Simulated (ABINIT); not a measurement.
# Beyond one shot: LiTaO3 (R3c), part 3 of 3

Aim: iterate the self-energy on LiTaO3 (R3c) and follow the gap from cycle to cycle.

ABINIT 10.8.3; LDA and many-body steps on it, plane waves. Known limits of the many-body steps: not at the basis limit; no spin-orbit coupling; coarse k mesh.

So far. Step 10 (evGW, cycle 1): Against G0W0 in ABINIT (2×2×2 mesh, 104 bands, screening to 106.1 eV, Godby-Needs plasmon pole), the gap moves by +0.739 eV. Step 13 (evGW, cycle 2): Against the cycle before, the gap moves by +0.068 eV.

## (15) Screening, 2×2×2 mesh, 104 bands, screening to 106.1 eV

This step: RPA screening on LDA from quasiparticle energies, plane waves, norm-conserving pseudopotentials.

run.abi

```
acell 3*1.0 Angstrom
rprim 
  2.576999999999 1.487831643701 4.594333333300
  -2.576999999999 1.487831643701 4.594333333300
  -0.000000000000 -2.975663287402 4.594333333300
ntypat 3
znucl 3 73 8
natom 10
typat 1 1 2 2 3 3 3 3 3 3
xred 
  0.280800000000 0.280800000000 0.280800000000
  0.780800000000 0.780800000000 0.780800000000
  0.000900000000 0.000900000000 0.000900000000
  0.500900000000 0.500900000000 0.500900000000
  0.119270000000 0.363700000000 0.726430000000
  0.726430000000 0.119270000000 0.363700000000
  0.363700000000 0.726430000000 0.119270000000
  0.226430000000 0.863700000000 0.619270000000
  0.863700000000 0.619270000000 0.226430000000
  0.619270000000 0.226430000000 0.863700000000
pp_dirpath "pseudos"
pseudos "Li.upf, Ta.upf, O.upf"
ecut 36
ngkpt 2 2 2
nshiftk 1
shiftk 0 0 0
kptopt 1
chksymbreak 0
istwfk *1
occopt 1
irdwfk 1
optdriver 3
nband 104
ecuteps 3.9
inclvkb 2
awtr 1
symchi 1
irdqps 1
gwcalctyp 10
nqptdm 3
qptdm 
  0.5000000000 0.0000000000 0.0000000000
  0.5000000000 0.5000000000 0.0000000000
  0.5000000000 0.5000000000 0.5000000000
indata_prefix "in"
outdata_prefix "out"
tmpdata_prefix "tmp"
```

mrgscr.stdin

```
2
merged
q0_SCR
out_SCR
1
```

Started as:

```
OMP_NUM_THREADS=1 mpirun -n 4 abinit run.abi > log; mrgscr < mrgscr.stdin
```

Numbers of over 12 decimals in the logs are rounded to 6 here.

The log of the run:

```text
.Version 10.8.3 of ABINIT. v10.8.2 released Aug 2026.

 Symmetries : space group R3 c (#161); Bravais hR (rhombohedral)
[... echo of the input left out ...]
== DATASET  1 ==================================================================
-   mpi_nproc: 4, omp_nthreads: 1 (-1 if OMP is not activated)

--- !DatasetInfo
iteration_state: {dtset: 1, }
dimensions: {natom: 10, nkpt: 4, mband: 104, nsppol: 1, nspinor: 1, nspden: 1, mpw: 7372, }
cutoff_energies: {ecut:  36.0, pawecutdg:  -1.0, }
[...]
q-point number  1        q = ( 0.500000, 0.000000, 0.000000) [r.l.u.]
--------------------------------------------------------------------------------
[... chi0 elements left out ...]
  Average fulfillment of the sum rule on Im[epsilon] for q-point    2 :     58.40  [%]

--------------------------------------------------------------------------------
  q-point number  2        q = ( 0.500000, 0.500000, 0.000000) [r.l.u.]
--------------------------------------------------------------------------------
[... chi0 elements left out ...]
  Average fulfillment of the sum rule on Im[epsilon] for q-point    3 :     56.72  [%]

 [... 1 further q-points ...]
```

Elapsed: 13 s, on 4 MPI ranks of Arm Neoverse V1, shared host; peak memory 1.2 GiB; 51 s of CPU time.

This step gave:

```
plasma frequency                    : 29.78 eV
plane waves in the screening matrix : 277
```

This screening reads the quasiparticle levels of the cycle before.

## (16) evGW, cycle 3

This step: evGW on LDA, plane waves, norm-conserving pseudopotentials.

Edit run.abi of step 15 so:

```diff
@@ -31,12 +31,10 @@
 irdwfk 1
-optdriver 3
+optdriver 4
 nband 104
-ecuteps 3.9
-inclvkb 2
-awtr 1
-symchi 1
-irdqps 1
 gwcalctyp 10
-nqptdm 3
-qptdm 
+ecutsigx 36
+symsigma 1
+nkptgw 4
+kptgw 
+  0.0000000000 0.0000000000 0.0000000000
   0.5000000000 0.0000000000 0.0000000000
@@ -44,2 +42,11 @@
   0.5000000000 0.5000000000 0.5000000000
+bdgw 
+  17 46
+  17 46
+  17 46
+  17 46
+ecuteps 3.9
+irdscr 1
+ppmodel 1
+irdqps 1
 indata_prefix "in"
```

Started as:

```
OMP_NUM_THREADS=1 mpirun -n 4 abinit run.abi > log
```

The log of the run:

```text
.Version 10.8.3 of ABINIT. v10.8.2 released Aug 2026.

 Symmetries : space group R3 c (#161); Bravais hR (rhombohedral)
[... echo of the input left out ...]
== DATASET  1 ==================================================================
-   mpi_nproc: 4, omp_nthreads: 1 (-1 if OMP is not activated)

--- !DatasetInfo
iteration_state: {dtset: 1, }
dimensions: {natom: 10, nkpt: 4, mband: 104, nsppol: 1, nspinor: 1, nspden: 1, mpw: 7372, }
cutoff_energies: {ecut:  36.0, pawecutdg:  -1.0, }
[...]
.  kptgw no:  2; Maximum DeltaE = (  -0.004   0.000) for band index: 29
.  kptgw no:  3; Maximum DeltaE = (   0.002  -0.014) for band index:  9
.  kptgw no:  4; Maximum DeltaE = (  -0.004  -0.000) for band index:  1

== END DATASET(S) ==============================================================
================================================================================

 -outvars: echo values of variables after computation  --------
           etotal      0.0000000000E+00
            nband         104
             nkpt           4
          spgroup         161
 [... the other variables as echoed above ...]

 Calculation completed.
```

Wall time 86 s (4 MPI ranks); peak memory 2.7 GiB; 5.7 min of CPU time.

Numbers from this step:

| Item | Value |
| --- | --- |
| quasiparticle gap on the mesh | 6.703 eV |
| gap of the density functional on the mesh | 3.817 eV |
| k of the valence top | 0, 0, 0 |
| k of the conduction bottom | 0, 0, 0 |
| least direct quasiparticle gap on the computed points | 6.703 eV |

Against the cycle before, the gap moves by +0.007 eV.

## (17) The runs together

Times are wall times on 4 MPI ranks of Arm Neoverse V1, shared host, good to a factor of about two. A run's time includes the screening step that it read.

```tsv
run	mesh	bands	screening cutoff (eV)	DFT gap (eV)	gap on the mesh (eV)	direct (eV)	ε∞ used	time
G0W0	2×2×2	104	106.1	3.817	5.889	5.889	5.26	47 s
evGW0, cycle 1	2×2×2	104	106.1	3.817	6.289	6.289	5.26	2.2 min
evGW0, cycle 2	2×2×2	104	106.1	3.817	6.151	6.151	5.26	2.2 min
evGW0, cycle 3	2×2×2	104	106.1	3.817	6.155	6.155	5.26	2.2 min
evGW, cycle 1	2×2×2	104	106.1	3.817	6.628	6.628	4.24	2.3 min
evGW, cycle 2	2×2×2	104	106.1	3.817	6.696	6.696	4.10	2.2 min
evGW, cycle 3	2×2×2	104	106.1	3.817	6.703	6.703	4.08	2.1 min
```

## (18) Outcome

- G0W0: 5.889 eV
- evGW0, cycle 1: 6.289 eV
- evGW0, cycle 2: 6.151 eV
- evGW0, cycle 3: 6.155 eV
- evGW, cycle 1: 6.628 eV
- evGW, cycle 2: 6.696 eV
- evGW, cycle 3: 6.703 eV
- known limits: not at the basis limit; no spin-orbit coupling; coarse k mesh

In words: Only the bands that the input lists are updated; the others, empty or deep, keep the functional's energies or take a rigid shift. The evGW loop starts from the last levels of evGW0, so its cycles and time come on top of those. evGW0 ends at 6.16 eV, +0.27 eV from G0W0, after 3 cycles that took 4.4 min beside the first screening; the last moved the gap by 0.004 eV. evGW ends at 6.70 eV, +0.81 eV from G0W0, after 3 cycles that took 6.7 min beside the first screening; the last moved the gap by 0.007 eV. The first cycle of evGW0 takes the full correction, without the factor Z, so it overshoots the one-shot value. Bands and cutoff are finite, so the gap is not at the basis limit. The miss can reach some tenths of an eV and take either sign; the mesh is an error of its own. The 2×2×2 mesh is coarse for this cell, which bears on the long-range parts of exchange and screening. In the updated screening the q = 0 part is built from Kohn-Sham bands under a rigid shift, the other q from the quasiparticle levels. The many-body steps are scalar-relativistic: spin-orbit coupling is not in them.

[Paths, hosts, dates, memory and timing lines, banners, echoed tables and standing remarks are left out of the program output.]

[Logs are printed without paths, hosts, clocks, repeated set-up lines and the standing remarks that a program may print on its own settings, such as how far it seeks lower states.]

[Runs of the session that timed out or met a known fault of the program may be left out.]

[Hosts, paths, dates, database ids (printed as entryN), source tags and the programs' standing remarks are cut or masked in the printed files.]

[G0W0 gaps are taken among the corrected bands and points alone; a level outside them can change the order at an edge.]

[Where the unnamed code stands beside ABINIT at settings called matched, ABINIT's density can come from a denser mesh and the files from another edition; pairs whose starting gaps differed by over 0.03 eV were left out, so agreement reads better than it is.]
